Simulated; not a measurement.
# Europium: parallel and opposed starts

Aim: find out whether Europium carries moments, and which collinear order costs least.

Method: PBEsol with U = 6 eV on Eu f; plane-wave spin-polarised DFT, collinear, default PAW files, self-consistent single point.

### Step 1. Set-up

It takes space group Im-3m (No. 229, cubic). Conventional cell: a = 4.551 Å, b = 4.551 Å, c = 4.551 Å, α = 90.00°, β = 90.00°, γ = 90.00°. Eu has 8 Eu at 3.94 Å nearest.

### Step 2. Order 1, typed as ferro +

A self-consistent run from these starting moments shows which magnetic state they lead to.

All moments start parallel, the simplest order.

File input.yaml:

```yaml
crystal:
  lattice:
    - [-2.2755, 2.2755, 2.2755]
    - [2.2755, -2.2755, 2.2755]
    - [2.2755, 2.2755, -2.2755]
  atoms:
    - { symbol: Eu, position: [0.0, 0.0, 0.0], spin: 7.0 }
magnetization:
  spin_polarized: true
kpoints:
  mp_grid: { grid: [12, 12, 12] }
hamiltonian:
  xc: pbesol
  hubbard:
    sites: [{ species: Eu, l: f, u_eff: 6.0 }]
    projectors: ortho-atomic
scf:
  occupations: { method: fermi_dirac, width: 0.1 }
checkpoint:
  write: ground.run
  compress: false
  write_wavefunctions: false
  write_every: 100000
```

On the command line:

```bash
$ dft run input.yaml --threads 4 --pin off --max-ram 8192MiB --backend cpu --events-out ev --progress --plain --runs-dir out
```

Numbers of over 12 decimals in the logs are rounded to 6 here.

Output:

```text
Engine: dft, aarch64-unknown-linux-gnu
Pseudopotentials: kind: paw
Pseudopotential: Eu, paw, valence charge 17, recommended cutoff 420 eV (normal), Eu.paw
Functional definition: PBEsol
  exchange = pbesol_x
  correlation = pbesol_c
Crystal: 1 atoms, lattice volume = 47.129 Å³
Basis set: ecut = 420 eV, 935 PW (Γ)
Bands: 18, of which v1, the nominal top of the filled ones, is band 9 counted from 1 (8 counted from 0)
Symmetry: 48 space group operations
Space group: Im-3m (ITA 229), of the structure as read, at distance tolerance 3.6e-5 Å
Magnetic group: BNS 229.140 (UNI 1642), of the structure as read, at distance tolerance 3.6e-5 Å
k-points: 72 of 1728
Non-local potential: Eu, projectors of the file, l = 0: 3, l = 1: 2, l = 2: 2, l = 3: 3
PAW form: soft (Blöchl's): semilocal exchange-correlation on the pseudo side does not see the compensation charge
PAW frozen core: Eu, regenerated for the run's functional, and the local potential with it (the file was generated under x = pbe(κ = 0.804, μ = 0.219515), c = pbe(β = 0.066725))
PAW one-centre angular grid: Eu, 590 points (default); XC on 64 Gauss nodes
Initial density: superposition of atomic densities (chi_scale 0.1, normalization cell)
Initial wavefunctions: pseudopotential atomic-orbital guess
Functional: x = pbesol(κ = 0.804, μ = 0.123457), c = pbesol(β = 0.046)
SCF iter   1: F=—  HF=-8662.560660 eV  |F-HF|=—  |Δ(HF+E_count)|=         —  Δρ=6.63e-2 (↑6.63e-2 ↓3.17e-2)  dr2=1.97e0  dr2_m=5.92e-1  M=7.179 μB ∫|m|=7.179 μB  β_m=0.30  ethr=3.10e-3  ⟨swp⟩=5.0  Hψ=11582  notcnv=0  defer=12
preconditioner: auto → Kerker (q_TF=auto, 2.302 Å⁻¹)  [metal: Δε(μ)=0.009 eV  Ē_g=9.061 eV  σ=0.100 eV  W_gap=0.02  n_scr=12 (ndim 8)  ℏωp=16.2 eV  f_vac=0.000  D(μ)=1.26/eV (n_scr^D=12)]
spin=Collinear: Kerker preconditioning applied to the charge; magnetization (m = ρ↑ − ρ↓) channel mixes plain (no charge-response kernel on spin).
SCF iter   2: F=—  HF=-8662.841582 eV  |F-HF|=—  |Δ(HF+E_count)|=   2.81e-1  Δρ=3.98e-2 (↑3.98e-2 ↓2.11e-2)  dr2=7.23e-1  dr2_m=2.40e-1  M=7.217 μB ∫|m|=7.217 μB  β_m=0.46  ethr=3.10e-3  ⟨swp⟩=3.8  Hψ=7196  notcnv=0
SCF iter   3: F=—  HF=-8663.937534 eV  |F-HF|=—  |Δ(HF+E_count)|=    1.10e0  Δρ=1.67e-2 (↑1.67e-2 ↓7.40e-3)  dr2=1.79e-1  dr2_m=3.26e-2  M=7.293 μB ∫|m|=7.293 μB  β_m=0.67  ethr=3.10e-3  ⟨swp⟩=2.9  Hψ=6034  notcnv=0
SCF iter   4: F=—  HF=-8664.126486 eV  |F-HF|=—  |Δ(HF+E_count)|=   1.89e-1  Δρ=4.56e-3 (↑4.56e-3 ↓2.75e-3)  dr2=1.02e-2  dr2_m=2.87e-3  M=7.356 μB ∫|m|=7.356 μB  β_m=0.72  ethr=1.05e-3  ⟨swp⟩=3.1  Hψ=6457  notcnv=0
SCF iter   5: F=—  HF=-8664.147139 eV  |F-HF|=—  |Δ(HF+E_count)|=   2.07e-2  Δρ=1.42e-3 (↑1.42e-3 ↓1.12e-3)  dr2=2.69e-3  dr2_m=1.67e-4  M=7.358 μB ∫|m|=7.358 μB  β_m=0.86  ethr=6.00e-5  ⟨swp⟩=2.5  Hψ=4978  notcnv=0
SCF iter   6: F=—  HF=-8664.148562 eV  |F-HF|=—  |Δ(HF+E_count)|=   1.42e-3  Δρ=3.72e-4 (↑3.72e-4 ↓2.29e-4)  dr2=8.06e-5  dr2_m=1.58e-5  M=7.377 μB ∫|m|=7.377 μB  β_m=0.93  ethr=1.58e-5  ⟨swp⟩=2.6  Hψ=4255  notcnv=0
SCF iter   7: F=—  HF=-8664.148657 eV  |F-HF|=—  |Δ(HF+E_count)|=   9.53e-5  Δρ=1.35e-4 (↑1.35e-4 ↓7.82e-5)  dr2=7.23e-6  dr2_m=3.10e-6  M=7.387 μB ∫|m|=7.387 μB  β_m=0.96  ethr=4.74e-7  ⟨swp⟩=2.0  Hψ=3922  notcnv=0
Initial density: handed on by an earlier stage of this run
iter 1 solved again at ethr=4.86e-8 eV; its pass at ethr=5.88e-6 eV (dr2=8.26e-6 eV) is discarded
SCF iter   1: F=—  HF=-8664.148661 eV  |F-HF|=—  |Δ(HF+E_count)|=         —  Δρ=9.04e-5 (↑9.04e-5 ↓7.64e-5)  dr2=2.71e-6  dr2_m=2.13e-6  M=7.387 μB ∫|m|=7.387 μB  ethr=4.86e-8  ⟨swp⟩=1.9  Hψ=19197  notcnv=0
iteration 1: the SCF starts in the orbital order of the open f shells that the search before it chose, by its bands or by converging an SCF in each of two, with that order's moments; no other order was found more than 0.2 meV higher (one found slightly lower counts as degenerate)
preconditioner: auto → Kerker (q_TF=auto, 2.302 Å⁻¹)  [metal: Δε(μ)=0.016 eV  Ē_g=14.252 eV  σ=0.100 eV  W_gap=0.04  n_scr=12 (ndim 8)  ℏωp=20.9 eV  f_vac=0.000  D(μ)=1.34/eV (n_scr^D=12)]
spin=Collinear: Kerker preconditioning applied to the charge; magnetization (m = ρ↑ − ρ↓) channel mixes plain (no charge-response kernel on spin).
SCF iter   2: F=—  HF=-8664.148679 eV  |F-HF|=—  |Δ(HF+E_count)|=   1.76e-5  Δρ=1.17e-4 (↑1.17e-4 ↓3.91e-5)  dr2=6.08e-6  dr2_m=1.69e-6  M=7.390 μB ∫|m|=7.390 μB  β_m=0.30  ethr=1.59e-8  ⟨swp⟩=2.2  Hψ=4011  notcnv=0
SCF iter   3: F=—  HF=-8664.148678 eV  |F-HF|=—  |Δ(HF+E_count)|=   5.43e-7  Δρ=5.17e-5 (↑5.17e-5 ↓3.38e-5)  dr2=1.02e-6  dr2_m=5.91e-7  M=7.391 μB ∫|m|=7.391 μB  β_m=0.36  ethr=1.59e-8  ⟨swp⟩=2.3  Hψ=3433  notcnv=0
SCF iter   4: F=—  HF=-8664.148680 eV  |F-HF|=—  |Δ(HF+E_count)|=   1.74e-6  Δρ=2.86e-5 (↑2.86e-5 ↓2.71e-5)  dr2=1.24e-7  dr2_m=3.15e-7  M=7.392 μB ∫|m|=7.392 μB  β_m=0.68  ethr=6.00e-9  ⟨swp⟩=2.4  Hψ=3494  notcnv=0
SCF iter   5: F=-8664.148683 eV  HF=-8664.148683 eV  |F-HF|=1.55e-7  |Δ(HF+E_count)|=   3.11e-6  Δρ=9.12e-6 (↑9.03e-6 ↓9.12e-6)  dr2=4.98e-9  dr2_m=3.42e-8  M=7.394 μB ∫|m|=7.394 μB  ethr=5.88e-10  ⟨swp⟩=5.2  Hψ=10315  notcnv=0
SCF 1 converged in 5 iterations: F = -8664.148683 eV  dr2 = 4.98e-9
  greatest PAW one-centre occupation: 1.001 electrons in one spin orbital (limit 2), on the Eu atom at site 0 (counted from 0), in its partial waves of l = 0
SCF converged after 12 iterations (7 of them in the search for the orbital order of the open f shells)
Magnetization: 7.3939 μB (12.1969 up, 4.8031 down)
Absolute magnetization: 7.3939 μB (∫|ρ↑−ρ↓|, with the PAW one-centre terms)
Spin contamination: 0.0046 ħ² per cell (⟨S²⟩ above its minimum at these occupations)
Per-site moments (μB) at R_I (Å): [(7.160768, 1.625779)]
Free energy (F): -8664.148683 eV
Harris-Foulkes:  -8664.148683 eV  (|F-HF|=1.55e-7)
Internal energy: -8664.104347 eV  (E = F + TS)
E sigma→0 (E₀):  -8664.126515 eV
Entropy (-TS):   -0.044336 eV (-44.336 meV/atom)
Fermi energy:    7.859939 eV
--- Per-component energies (eV) ---
  E_band       = -78.635550
  E_kinetic    = 345.942227
  E_local      = -2276.102095  (includes V_loc(G=0)·N_el)
  E_nonlocal   = 487.683059
  E_hartree    = 907.278359
  E_xc         = -172.299551
  E_vxc        = -197.639757  (∫ρ·V_xc dr)
  E_hubbard    = 0.098873  (on-site DFT+U / exact-exchange correction)
  E_vhub       = -20.706319  (the Hubbard potential's part of the band-sum identity)
  E_paw        = -6293.409269  (= ΣΔE_a)
  E_vpaw       = -232.366021  (= ΣTr[D̂ρ^β])
  E_aug_tail   = -0.000000  (compensation charges beyond the density's cutoff)
  E_ewald      = -1663.882780
  E_core_change = 0.586831  (= ΣΔE_core)
  E_smearing   = -0.044336  (= −TS)
  E_closure    = 0.000000  (closes the sum)
  Σ components = -8664.148683   (vs F -8664.148683, Δ=0.00e0)
--- Band table (eV; the first three rows and the last of 144) ---
  k-point 0 ↑: bands = [... 5 lower, 5.2051, 5.2051, 5.2051, 5.3584, 5.3584, 5.3584, 5.4111, 9.7365, ... 5 higher]
  k-point 1 ↑: bands = [... 5 lower, 5.2083, 5.2102, 5.2128, 5.3515, 5.3548, 5.3559, 5.4016, 9.6285, ... 5 higher]
  k-point 2 ↑: bands = [... 5 lower, 5.2153, 5.2258, 5.2347, 5.3339, 5.3426, 5.3470, 5.3849, 9.3569, ... 5 higher]
  k-point 71 ↓: bands = [... 5 lower, 7.7859, 12.8538, 12.8538, 12.8538, 14.1728, 14.1728, 14.1728, 15.5733, ... 5 higher]
Occupation matrices written to <dir>
```

Run time: 8.6 s. Hardware: 4 threads of Arm Neoverse V1, shared host; peak memory 0.44 GiB; 22 s of CPU time.

Site moment by atom:

```csv
atom,site moment (μB)
Eu1,7.16
```

The run ends ferromagnetic, with moments up to 7.16 μB.

### Step 3. Order 2, typed as antiferro q=(1/2,1/2,1/2) +−

Wavevectors q are in fractions of the reciprocal vectors of the first cell as typed.

Now an order with opposed moments, at the same cutoff and smearing.

This order needs a doubled cell of 2 atoms.

input.yaml, the sections that differ from step 2:

```yaml
crystal:
  lattice:
    - [-4.551, 4.551, 4.551]
    - [0.0, 0.0, 4.551]
    - [0.0, 4.551, 0.0]
  atoms:
    - { symbol: Eu, position: [0.0, 0.0, 0.0], spin: 7.0 }
    - { symbol: Eu, position: [0.5, 0.0, 0.0], spin: -7.0 }
kpoints:
  mp_grid: { grid: [6, 12, 12] }
# magnetization, hamiltonian, scf, checkpoint: as in step 2
```

Output:

```text
band count auto-derived: 30 (N_el = 34.0; filled up to band 17; 29 by the electrons, moments and atoms)
[...]
Crystal: 2 atoms, lattice volume = 94.258 Å³
Basis set: ecut = 420 eV, 1839 PW (Γ)
Bands: 31, of which v1, the nominal top of the filled ones, is band 17 counted from 1 (16 counted from 0)
[... 1 set-up line as in the run before ...]
[...]
k-points: 44 of 864
[...]
Starting magnetic order: antiferromagnet; a translation exchanges its spin sublattices: spin-degenerate at every k-point
[...]
SCF iter   1: F=—  HF=-17324.681568 eV  |F-HF|=—  |Δ(HF+E_count)|=         —  Δρ=5.28e-2 (↑5.28e-2 ↓5.28e-2)  dr2=4.04e0  dr2_m=1.22e0  M=0.000 μB ∫|m|=13.957 μB  β_m=0.30  ethr=3.10e-3  ⟨swp⟩=4.9  Hψ=10189  notcnv=0  defer=13
[...]
SCF iter   6: F=-17328.255658 eV  HF=-17328.255658 eV  |F-HF|=3.48e-8  |Δ(HF+E_count)|=   5.80e-9  Δρ=3.25e-6 (↑2.34e-6 ↓3.25e-6)  dr2=2.56e-8  dr2_m=2.97e-9  M=0.000 μB ∫|m|=14.186 μB  ethr=2.94e-10  ⟨swp⟩=6.8  Hψ=9812  notcnv=0
SCF 1 converged in 6 iterations: F = -17328.255658 eV  dr2 = 2.56e-8
[...]
SCF converged after 13 iterations (7 of them in the search for the orbital order of the open f shells)
Magnetization: 0.0001 μB (17.0000 up, 17.0000 down)
Absolute magnetization: 14.1857 μB (∫|ρ↑−ρ↓|, with the PAW one-centre terms)
[...]
Per-site moments (μB) at R_I (Å): [(7.037238, 1.625779), (-7.037206, 1.625779)]
Free energy (F): -17328.255658 eV
[...]
Internal energy: -17328.191527 eV  (E = F + TS)
E sigma→0 (E₀):  -17328.223592 eV
Entropy (-TS):   -0.064131 eV (-32.065 meV/atom)
Fermi energy:    7.816154 eV
[...]
--- Band table (eV; the first three rows and the last of 88) ---
  k-point 0 ↑: bands = [... 13 lower, 5.3351, 5.3351, 5.3351, 7.3713, 7.3713, 10.1420, 10.1420, 10.1420, ... 10 higher]
  k-point 1 ↑: bands = [... 13 lower, 5.3318, 5.3336, 5.3367, 7.4454, 7.4529, 10.0263, 10.0677, 10.2714, ... 10 higher]
  k-point 2 ↑: bands = [... 13 lower, 5.3288, 5.3305, 5.3414, 7.6185, 7.6570, 9.7403, 9.7446, 10.5029, ... 10 higher]
  k-point 43 ↓: bands = [... 13 lower, 5.3562, 5.3562, 8.2588, 8.2588, 8.2588, 8.4074, 8.4074, 8.4074, ... 10 higher]
Occupation matrices written to <dir>
```

Elapsed: 15 s, on 4 threads; peak memory 0.61 GiB.

Site moment by atom:

```csv
atom,site moment (μB)
Eu1,7.04
Eu2,-7.04
```

The run ends antiferromagnetic, with moments up to 7.04 μB, 20.9 meV an atom above the first run in free energy.

### Step 4. Order 3, typed as antiferro q=(0,0,1/2) +−

The density is converged from the given moments; the state reached depends on that start.

The cell is doubled to 2 atoms to hold this order.

This run holds the same structure in another cell (a 7.883 → 3.941 Å, b 4.551 → 3.941 Å, c 4.551 → 7.883 Å, α 90.0 → 109.5°, β 54.7 → 109.5°, γ 54.7 → 109.5°).

input.yaml, the sections that differ from step 3:

```yaml
crystal:
  lattice:
    - [-2.2755, 2.2755, 2.2755]
    - [2.2755, -2.2755, 2.2755]
    - [4.551, 4.551, -4.551]
  atoms:
    - { symbol: Eu, position: [0.0, 0.0, 0.0], spin: 7.0 }
    - { symbol: Eu, position: [0.0, 0.0, 0.5], spin: -7.0 }
kpoints:
  mp_grid: { grid: [12, 12, 6] }
# magnetization, hamiltonian, scf, checkpoint: as in step 3
```

Output:

```text
[...]
Crystal: 2 atoms, lattice volume = 94.258 Å³
Basis set: ecut = 420 eV, 1861 PW (Γ)
Bands: 31, of which v1, the nominal top of the filled ones, is band 17 counted from 1 (16 counted from 0)
Symmetry: 8 space group operations
[...]
k-points: 154 of 864
[...]
k-point 0 ↑: bands = [... 13 lower, 5.3350, 5.3564, 5.3919, 6.6821, 8.7452, 8.7881, 10.1442, 10.1741, ... 10 higher]
  k-point 1 ↑: bands = [... 13 lower, 5.3333, 5.3569, 5.3918, 6.4907, 8.7573, 8.7968, 10.1267, 10.2617, ... 10 higher]
  k-point 2 ↑: bands = [... 13 lower, 5.3298, 5.3578, 5.3916, 5.9541, 8.8680, 8.9224, 9.8910, 10.0416, ... 10 higher]
  k-point 153 ↓: bands = [... 13 lower, 5.3745, 5.3753, 7.3035, 7.9016, 7.9101, 8.0436, 9.7618, 9.7785, ... 10 higher]
Occupation matrices written to <dir>
[key lines of the parts left out:]
SCF converged after 13 iterations (7 of them in the search for the orbital order of the open f shells)
Magnetization: 0.0000 μB (17.0000 up, 17.0000 down)
Free energy (F): -17328.284692 eV
Fermi energy:    7.818776 eV
```

Wall time 37 s (4 threads); peak memory 0.98 GiB.

Site moment by atom:

```csv
atom,site moment (μB)
Eu1,7.10
Eu2,-7.10
```

The run ends antiferromagnetic, with moments up to 7.10 μB, 6.34 meV an atom above the first run in free energy.

### Step 5. Energies of the orders

Lowest of the starts tried; no proof of the ground state. Ranking, by row:

```csv
typed order,final state,order kept,energy over the lowest (meV an atom),energy (meV a magnetic atom),largest moment (μB),net moment (μB a cell),atoms
ferro +,ferromagnetic,yes,0,0,7.161,7.394,1
"antiferro q=(0,0,1/2) +-",antiferromagnetic,yes,6.337,6.337,7.099,0,2
"antiferro q=(1/2,1/2,1/2) +-",antiferromagnetic,yes,20.85,20.85,7.037,0,2
```

### Step 6. Check by the couplings

Couplings from a run on the lowest state (constrained moments), the nearest shells, then any above a tenth of the largest J:

```csv
pair,distance (Å),mean J (meV),range within the shell (meV)
Eu–Eu,3.94,3.29,0
Eu–Eu,4.55,1.43,0
Eu–Eu,6.44,-0.881,0
Eu–Eu,7.55,-0.319,0
Eu–Eu,7.88,-0.678,0
Eu–Eu,9.10,0.0176,0
Eu–Eu,9.92,-0.201,0
Eu–Eu,10.18,-0.0476,0
```

With E = −Σ J e·e over ordered pairs, summed pair by pair out to 11.15 Å, the orders cost (meV a magnetic atom):

```csv
typed order,self-consistent,from the couplings
ferro +,0.0,0.0
"antiferro q=(0,0,1/2) +-",6.3,9.5
"antiferro q=(1/2,1/2,1/2) +-",20.9,27.6
```

### Step 7. Results

- lowest state found: ferromagnetic (typed ferro +)
- largest site moment in that state: 7.16 μB
- net moment a cell in that state: 7.39 μB
- next state: antiferromagnetic, 6.34 meV a magnetic atom higher

In words: Of the runs that finished, the ferromagnetic state from the start «ferro +» lies lowest, with moments up to 7.16 μB, 6.3 meV a magnetic atom below the next, an antiferromagnetic state. The moments on Eu change by no more than 2 % between the orders, so they keep their size. A coupling run on the lowest state with moments reads a negative rotation (-18 meV a cell at q = (0.14, 0.14, -0.14) of its cell, a point of a coarse mesh), so another order, collinear or not, may lie lower; for orders in the ranking the self-consistent energies outweigh this reading. The couplings rank the orders as the self-consistent runs do; the largest miss is 6.75 meV, on an order at 20.9 meV. These are free energies at a smearing of 0.1 eV; extrapolated to zero width the step to the next state is 0.940 meV a magnetic atom.

Caveats: Only free energies at a smearing of 0.1 eV are compared; with states at the Fermi level the differences shift at zero width. Only 3 distinct end states were reached, which is no proof of the ground state: further patterns and wavevectors are not in the ranking. The cell is a database entry; whether it is the phase that this substance takes at low temperature was not checked, so the results belong to this structure alone. The 4f shell is half filled, so it carries no orbital moment to first order.

[Logs and program files are shortened in this print: banners, set-up blocks, solver, clock and traceback lines can be left out without a mark of their own.]

[Logs are printed without paths, hosts, clocks, repeated set-up lines and the standing remarks that a program may print on its own settings, such as how far it seeks lower states.]

[Hosts, paths, dates, database ids (printed as entryN), source tags and the programs' standing remarks are cut or masked in the printed files.]

[Where a cell is said to come from a database of computed structures, the database is the Materials Project.]
